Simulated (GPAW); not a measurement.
# Magnetic state of CrCuO2 from several starts, part 2 of 2

Does CrCuO2 prefer parallel or opposed moments, or none?

GPAW 26.7.0; LDA; plane waves with GPAW's PAW setups, scalar-relativistic.

So far. Step 2 (Order 1, typed as ferro ++): After 19 cycles the largest moment stands at 2.71 μB. Step 3 (Run 2 (antiferro q=(0,1/2,1/2) +-+-)): The skewed cell forces a large grid; a reduced cell would run far faster.

## (4) Run 3 (antiferro q=(0,0,1/2) +-+-)

Another pattern of signs weighs the neighbour shells otherwise.

This order needs a doubled cell of 8 atoms. Its mesh is chosen so that both cells sample the same points.

Input file order3.py:

```python
import json
import numpy as np
from ase import Atoms
from ase.parallel import paropen, parprint
from gpaw import GPAW

atoms = Atoms(['Cr', 'Cr', 'Cu', 'Cu', 'O', 'O', 'O', 'O'],
    cell=[[1.4867, 0.85834665, 5.7],
         [-1.4867, 0.85834665, 5.7],
         [0.0, -3.43338658, 11.4]],
    scaled_positions=[[0.5, 0.5, 0.25],
         [0.5, 0.5, 0.75],
         [0.0, 0.0, 0.0],
         [0.0, 0.0, 0.5],
         [0.10792, 0.10792, 0.05396],
         [0.10792, 0.10792, 0.55396],
         [0.89208, 0.89208, 0.44604],
         [0.89208, 0.89208, 0.94604]],
    pbc=True,
    magmoms=[3.0, -3.0, 1.0, -1.0, 0.0, 0.0, 0.0, 0.0])
atoms.calc = GPAW(mode={'name': 'pw', 'ecut': 700},
    xc='LDA',
    kpts={'size': (8, 8, 4), 'gamma': True},
    occupations={'name': 'fermi-dirac', 'width': 0.05},
    convergence={'density': 1e-05, 'energy': 1e-05},
    maxiter=200,
    symmetry={'tolerance': 1e-4},
    txt='order3.txt')
e = atoms.get_potential_energy(force_consistent=True)
res = {'free_energy': e, 'energy_sigma0': atoms.get_potential_energy(), 'fermi_energy': atoms.calc.get_fermi_level()}
res['moments'] = atoms.get_magnetic_moments().tolist()
res['total'] = atoms.get_magnetic_moment()
parprint('site moments (muB):', np.round(res['moments'], 3))
parprint(f"total moment: {res['total']:.3f} muB")
parprint(f'free energy: {e:.6f} eV')
atoms.calc.write('order3.gpw')
with paropen('results.json', 'w') as f:
    json.dump(res, f)
```

The run is started by

```sh
OMP_NUM_THREADS=1 mpirun -n 8 gpaw python order3.py > order3.log
```

The log of the run:

```text
UserWarning: The angles between your unit-cell vectors are 28.9, 28.9 and 28.9 degrees.  Results may be wrong!  Please Niggli-reduce your unit-cell so that the angles are closer to 90 degrees:

  from ase.build import niggli_reduce
  niggli_reduce(atoms)

[...]
|         36 |        10.273 |     0.000 |        10.273 |     0.000 |
|        ... |               |           |               |           |
|         38 |        12.184 |     0.000 |        12.187 |     0.000 |

Gap: 1.055 eV
Transition (v -> c):
  (s=1, k=77, n=28, [0.50, 0.50, 0.50]) -> (s=1, k=59, n=29, [0.38, 0.38, 0.50])
Direct/indirect transitions are different
Direct gap: 1.139 eV
Transition at: (s=1, k=77, n=28, [0.50, 0.50, 0.50])

[key lines of the parts left out:]
Free energy:     -65.101573
Converged in 24 steps
dipole moment: (0.000000, -0.000022, -74.372266)  # |e|*Ang
Fermi level: 6.861
```

It took 5.5 min on 8 MPI ranks of Arm Neoverse V2, shared host; peak memory 4.6 GiB.

Spin moment in the augmentation sphere by atom:

```csv
atom,spin moment in the augmentation sphere (μB)
Cr1,2.61
Cr2,-2.61
Cu3,0.00
Cu4,0.00
O5,0.00
O6,0.00
O7,0.00
O8,0.00
```

Read from the output:

```
magnetization : 0 μB
final state   : antiferromagnetic
```

The moments seeded on 2 Cu atoms fell under 0.15 μB.

It lies 15.8 meV a seeded atom under the first start, and its largest moment is 2.61 μB against 2.71 μB.

## (5) Order 4, typed as no spin polarisation

This run holds no moments, which gives a state to set the others against.

Input file nospin.py:

```python
import json
import numpy as np
from ase import Atoms
from ase.parallel import paropen, parprint
from gpaw import GPAW

atoms = Atoms(['Cr', 'Cu', 'O', 'O'],
    cell=[[1.4867, 0.85834665, 5.7],
         [-1.4867, 0.85834665, 5.7],
         [0.0, -1.71669329, 5.7]],
    scaled_positions=[[0.5, 0.5, 0.5],
         [0.0, 0.0, 0.0],
         [0.10792, 0.10792, 0.10792],
         [0.89208, 0.89208, 0.89208]],
    pbc=True)
atoms.calc = GPAW(mode={'name': 'pw', 'ecut': 700},
    xc='LDA',
    kpts={'size': (8, 8, 8), 'gamma': True},
    occupations={'name': 'fermi-dirac', 'width': 0.05},
    convergence={'density': 1e-05, 'energy': 1e-05},
    maxiter=200,
    symmetry={'tolerance': 1e-4},
    txt='nospin.txt')
e = atoms.get_potential_energy(force_consistent=True)
res = {'free_energy': e, 'energy_sigma0': atoms.get_potential_energy(), 'fermi_energy': atoms.calc.get_fermi_level()}
parprint(f'free energy: {e:.6f} eV')
atoms.calc.write('nospin.gpw')
with paropen('results.json', 'w') as f:
    json.dump(res, f)
```

The run is started by

```sh
OMP_NUM_THREADS=1 mpirun -n 8 gpaw python nospin.py > nospin.log
```

The log of the run:

```text
UserWarning: The angles between your unit-cell vectors are 28.9, 28.9 and 28.9 degrees.  Results may be wrong!  Please Niggli-reduce your unit-cell so that the angles are closer to 90 degrees:

  from ase.build import niggli_reduce
  niggli_reduce(atoms)

[...]
|          0 |       -13.765 |     2.000 |
|        ... |               |           |
|          8 |         3.415 |     2.000 |
|          9 |         4.132 |     2.000 |
|         10 |         4.132 |     2.000 |
|         11 |         4.424 |     2.000 |
[...]
|         18 |         9.388 |     0.000 |
|         19 |        11.587 |     0.000 |
|         20 |        12.967 |     0.000 |
|         21 |        14.977 |     0.000 |

No gap
No difference between direct/indirect transitions

[key lines of the parts left out:]
Free energy:     -31.537854
Converged in 17 steps
dipole moment: (0.000000, -0.000000, -37.194182)  # |e|*Ang
Fermi level: 6.772
```

It took 31 s on 8 MPI ranks; peak memory 2.2 GiB.

Read from the output:

```
final state : non-magnetic (no spin polarisation)
```

It lies 491 meV a seeded atom over the first start.

## (6) An attempt with other settings

A slip in the input shows what the program catches and what it lets pass.

Input file run.py:

```python
import json
import numpy as np
from ase import Atoms
from ase.parallel import paropen, parprint
from gpaw import GPAW

atoms = Atoms(['Cr', 'Cu', 'O', 'O'],
    cell=[[1.4867, 0.85834665, 5.7],
         [-1.4867, 0.85834665, 5.7],
         [0.0, -1.71669329, 5.7]],
    scaled_positions=[[0.5, 0.5, 0.5],
         [0.0, 0.0, 0.0],
         [0.10792, 0.10792, 0.10792],
         [0.89208, 0.89208, 0.89208]],
    pbc=True,
    magmoms=[3.0, 1.0, 0.0, 0.0])
atoms.calc = GPAW(mode={'name': 'pw', 'ecut': 700},
    xc='LDA',
    kpts={'size': (8, 8, 8), 'gamma': True},
    occupations={'name': 'fermi-dirac', 'width': 0.05},
    convergence={'density': 1e-05, 'energy': 1e-05},
    spinpol=False,
    maxiter=75,
    symmetry={'tolerance': 1e-4},
    txt='run.txt')
e = atoms.get_potential_energy(force_consistent=True)
res = {'free_energy': e, 'energy_sigma0': atoms.get_potential_energy(), 'fermi_energy': atoms.calc.get_fermi_level()}
res['moments'] = atoms.get_magnetic_moments().tolist()
res['total'] = atoms.get_magnetic_moment()
parprint('site moments (muB):', np.round(res['moments'], 3))
parprint(f"total moment: {res['total']:.3f} muB")
parprint(f'free energy: {e:.6f} eV')
atoms.calc.write('run.gpw')
with paropen('results.json', 'w') as f:
    json.dump(res, f)
```

The run is started by

```sh
OMP_NUM_THREADS=1 mpirun -n 8 gpaw python run.py > run.log
```

The log of the run:

```text
UserWarning: The angles between your unit-cell vectors are 28.9, 28.9 and 28.9 degrees.  Results may be wrong!  Please Niggli-reduce your unit-cell so that the angles are closer to 90 degrees:

  from ase.build import niggli_reduce
  niggli_reduce(atoms)

UserWarning: The angles between your unit-cell vectors are 28.9, 28.9 and 28.9 degrees.  Results may be wrong!  Please Niggli-reduce your unit-cell so that the angles are closer to 90 degrees:

  from ase.build import niggli_reduce
  niggli_reduce(atoms)

UserWarning: The angles between your unit-cell vectors are 28.9, 28.9 and 28.9 degrees.  Results may be wrong!  Please Niggli-reduce your unit-cell so that the angles are closer to 90 degrees:

  from ase.build import niggli_reduce
  niggli_reduce(atoms)

UserWarning: The angles between your unit-cell vectors are 28.9, 28.9 and 28.9 degrees.  Results may be wrong!  Please Niggli-reduce your unit-cell so that the angles are closer to 90 degrees:

  from ase.build import niggli_reduce
  niggli_reduce(atoms)

UserWarning: The angles between your unit-cell vectors are 28.9, 28.9 and 28.9 degrees.  Results may be wrong!  Please Niggli-reduce your unit-cell so that the angles are closer to 90 degrees:

  from ase.build import niggli_reduce
  niggli_reduce(atoms)

UserWarning: The angles between your unit-cell vectors are 28.9, 28.9 and 28.9 degrees.  Results may be wrong!  Please Niggli-reduce your unit-cell so that the angles are closer to 90 degrees:

  from ase.build import niggli_reduce
  niggli_reduce(atoms)

UserWarning: The angles between your unit-cell vectors are 28.9, 28.9 and 28.9 degrees.  Results may be wrong!  Please Niggli-reduce your unit-cell so that the angles are closer to 90 degrees:

  from ase.build import niggli_reduce
  niggli_reduce(atoms)

UserWarning: The angles between your unit-cell vectors are 28.9, 28.9 and 28.9 degrees.  Results may be wrong!  Please Niggli-reduce your unit-cell so that the angles are closer to 90 degrees:

  from ase.build import niggli_reduce
  niggli_reduce(atoms)

site moments (muB): [ 2.708e+00  3.100e-02 -1.000e-03 -1.000e-03]
total moment: 3.000 muB
free energy: -32.519089 eV

--- run.txt ---
Input parameters:
  mode=PW(ecut=700),
  convergence={'density': 1e-05, 'energy': 1e-05},
  kpts=MonkhorstPack(size=(8, 8, 8), gamma=True),
  maxiter=75,
  occupations=Occupations(name='fermi-dirac', width=0.05),
  spinpol=False,
  symmetry=Symmetry(tolerance=0.0001),
  xc=XC(name='LDA')

Diagonalizing LCAO Hamiltonian
Converting LCAO to pw mode

       O

       Cr

       O

       Cu

Atoms  # Å, Bohr magnetons
|   | symbol |         x |        y |         z |    initial magnetic moments |
|---|--------|-----------|----------|-----------|-----------------------------|
| 0 |     Cr |  0.000000 | 0.000000 |  8.550000 | ( 0.0000,  0.0000,  3.0000) |
| 1 |     Cu |  0.000000 | 0.000000 |  0.000000 | ( 0.0000,  0.0000,  1.0000) |
| 2 |      O | -0.000000 | 0.000000 |  1.845432 | ( 0.0000,  0.0000,  0.0000) |
| 3 |      O |  0.000000 | 0.000000 | 15.254568 | ( 0.0000,  0.0000,  0.0000) |

Number of symmetries: 12

BZ-sampling:
  Number of BZ points: 512
  Number of IBZ points: 65

  Monkhorst-Pack size: [8, 8, 8]
  Monkhorst-Pack shift: [0.0625, 0.0625, 0.0625]

Plane wave coefficients: 1861
Cutoff: 700.0 eV

Spin-components: 2 (collinear spins)
Bands:           24
Projectors:      22
Spin-degeneracy: 1
Datatype:        complex128

Parallelization:
  kpt:    8
  domain: 1
  band:   1

Density:
  Valence electrons: 29.0
  Components: 2
  Grid points: [40 40 40]
  Charge: 0.0  # |e|

Potential:
  Grid points: [40 40 40]

[... setups left out ...]
Reference energy: -77533.596546  # eV

convergence criteria:
- Maximum integral of absolute [dens]ity change: 1e-05 electrons / valence electron
- Maximum [total energy] change in last 3 cyles: 1e-05 eV / valence electron
- Maximum integral of absolute [eigenst]ate change: 4e-08 eV^2 / valence electron
maximum number of iterations: 75

SCF iterations
|iter     |      energy | eigst |  dens |  magmom |
|---------|-------------|-------|-------|---------|
|iter:   1|       0s |  -43.134569 | +0.53 |       |  +3.9760|
|iter:   2|       3s |  -37.060251 | -0.17 | -0.32 |  +3.8761|
|iter:   3|       7s |  -33.866899 | -1.46 | -0.58 |  +3.8045|
|iter:   4|      10s |  -32.609946 | -1.34 | -0.79 |  +3.7321|
|iter:   5|      14s |  -32.515886 | -1.17 | -0.89 |  +3.6003|
|iter:   6|      17s |  -32.474944 | -2.47 | -1.01 |  +3.4985|
|iter:   7|      21s |  -32.439529 | -1.99 | -1.07 |  +3.2793|
|iter:   8|      24s |  -32.546650 | -2.22 | -1.29 |  +3.0264|
|iter:   9|      28s |  -32.564335 | -3.38 | -1.53 |  +2.9132|
|iter:  10|      31s |  -32.543042 | -2.93 | -1.73 |  +2.9014|
|iter:  11|      34s |  -32.531896 | -3.54 | -1.98 |  +2.9445|
|iter:  12|      38s |  -32.519806 | -2.73 | -2.11 |  +2.9856|
|iter:  13|      41s |  -32.519299 | -3.97 | -2.48 |  +2.9996|
|iter:  14|      45s |  -32.519110 | -4.23 | -2.88 |  +2.9946|
|iter:  15|      48s |  -32.519082c| -5.45 | -3.17 |  +2.9995|
|iter:  16|      52s |  -32.519081c| -6.05 | -3.70 |  +3.0002|
|iter:  17|      55s |  -32.519081c| -7.12 | -4.12 |  +3.0002|
|iter:  18|      59s |  -32.519081c| -7.74c| -4.45 |  +3.0000|
|iter:  19|      60s |  -32.519081c| -8.54c| -5.16c|  +3.0000|

Converged in 19 steps
Energy contributions relative to reference atoms: (reference = -77533.596546)

Energy contributions:
  Kinetic:          -1.206582
  Coulomb:          -7.904597
  Zero:              0.632563
  External:          0.000000
  Xc:              -24.040458
  Entropy:          -0.000015
  Spinorbit:         0.000000
  ----------------------------
  Free energy:     -32.519089
  Extrapolated:    -32.519081

dipole moment: (0.000000, -0.000000, -37.185689)  # |e|*Ang

Total magnetic moment: (0.000000, 0.000000, 2.999959)

Local magnetic moments
|        x |        y |         z |
|----------|----------|-----------|
| 0.000000 | 0.000000 |  2.708035 |  # Cr   0
| 0.000000 | 0.000000 |  0.030764 |  # Cu   1
| 0.000000 | 0.000000 | -0.001204 |  # O    2
| 0.000000 | 0.000000 | -0.001204 |  # O    3

Fermi level: 6.877
Eigenvalues  # (at kpt = [0.000, 0.000, 0.000])
| band index |      eig [eV] | occ [0-1] |      eig [eV] | occ [0-1] |
|------------|---------------|-----------|---------------|-----------|
|          0 |       -13.683 |     1.000 |       -13.559 |     1.000 |
|        ... |               |           |               |           |
|          7 |         3.537 |     1.000 |         3.592 |     1.000 |
|          8 |         3.537 |     1.000 |         3.592 |     1.000 |
|          9 |         4.126 |     1.000 |         4.151 |     1.000 |
|         10 |         4.126 |     1.000 |         4.152 |     1.000 |
|         11 |         4.391 |     1.000 |         4.541 |     1.000 |
|         12 |         4.391 |     1.000 |         4.541 |     1.000 |
|         13 |         5.300 |     1.000 |         7.564 |     0.000 |
[...]
|         18 |         9.113 |     0.000 |        10.563 |     0.000 |
|         19 |        12.120 |     0.000 |        12.989 |     0.000 |
|         20 |        12.787 |     0.000 |        13.184 |     0.000 |
|         21 |        14.544 |     0.000 |        15.362 |     0.000 |
|        ... |               |           |               |           |
|         23 |        14.864 |     0.000 |        16.815 |     0.000 |

Gap: 0.750 eV
Transition (v -> c):
  (s=0, k=22, n=15, [0.38, 0.00, -0.38]) -> (s=1, k=44, n=13, [0.50, 0.00, 0.00])
Direct/indirect transitions are different
Direct gap: 1.036 eV
Transition at: (s=0->1, k=44, n=15, [0.50, 0.00, 0.00])
```

The job ended after 74 s (8 MPI ranks; peak memory 2.8 GiB; 9.7 min of CPU time).

The fault was spin switched off beside moments. It left little mark here: the run ends within 10 meV of the first one.

## (7) Energies of the orders

These are free energies at a smearing of 0.05 eV, so its entropy term is in the differences. They are divided by the number of seeded atoms, so that cells of unlike size compare. Wavevectors q in the names are fractions of the reciprocal vectors of the first run's cell.

Orders:

| start | final state | typed order kept | energy over the lowest (meV a seeded atom) | largest site moment (μB) | net moment (μB a primitive cell) | mesh matched | CPU time (s) |
| --- | --- | --- | --- | --- | --- | --- | --- |
| ferro ++ | ferromagnetic | no | 15.85 | 2.708 | 3 | yes | 571.1 |
| antiferro q=(0,0,1/2) +-+- | antiferromagnetic | no | 0 | 2.608 | 0 | yes | 2642 |
| no spin polarisation | non-magnetic | - | 506.5 | 0 | 0 | yes | 247.1 |

## (8) Results

```json
{"lowest state found": "antiferromagnetic (typed antiferro q=(0,0,1/2) +-+-)", "largest site moment": "2.61 μB", "next state": "ferromagnetic, 15.8 meV a seeded atom higher", "energy gained by spin polarisation": "506 meV a seeded atom"}
```

The lowest state found is antiferromagnetic, reached from the start antiferro q=(0,0,1/2) +-+-, with moments up to 2.61 μB. The next state costs 16 meV a seeded atom. The divisor counts seeded atoms that end without a moment (2 of 4 in the lowest run); counted by the atoms that keep one, the energies are 2 times larger. Forming the largest moments gains far more than ordering them, so they should outlast the ordering temperature. 1 start gave no converged result and is missing from the ranking; where cut off, the energy had nearly settled, -0.1 meV a seeded atom from the lowest, so the ranking at the top is open. This is the lowest of 3 finished starts, no proof of the ground state.

[Logs and program files are shortened in this print: banners, set-up blocks, solver, clock and traceback lines can be left out without a mark of their own.]

[Logs are printed without paths, hosts, clocks, repeated set-up lines and the standing remarks that a program may print on its own settings, such as how far it seeks lower states.]

[Hosts, paths, dates, database ids (printed as entryN), source tags and the programs' standing remarks are cut or masked in the printed files.]

[Where a cell is said to come from a database of computed structures, the database is the Materials Project.]
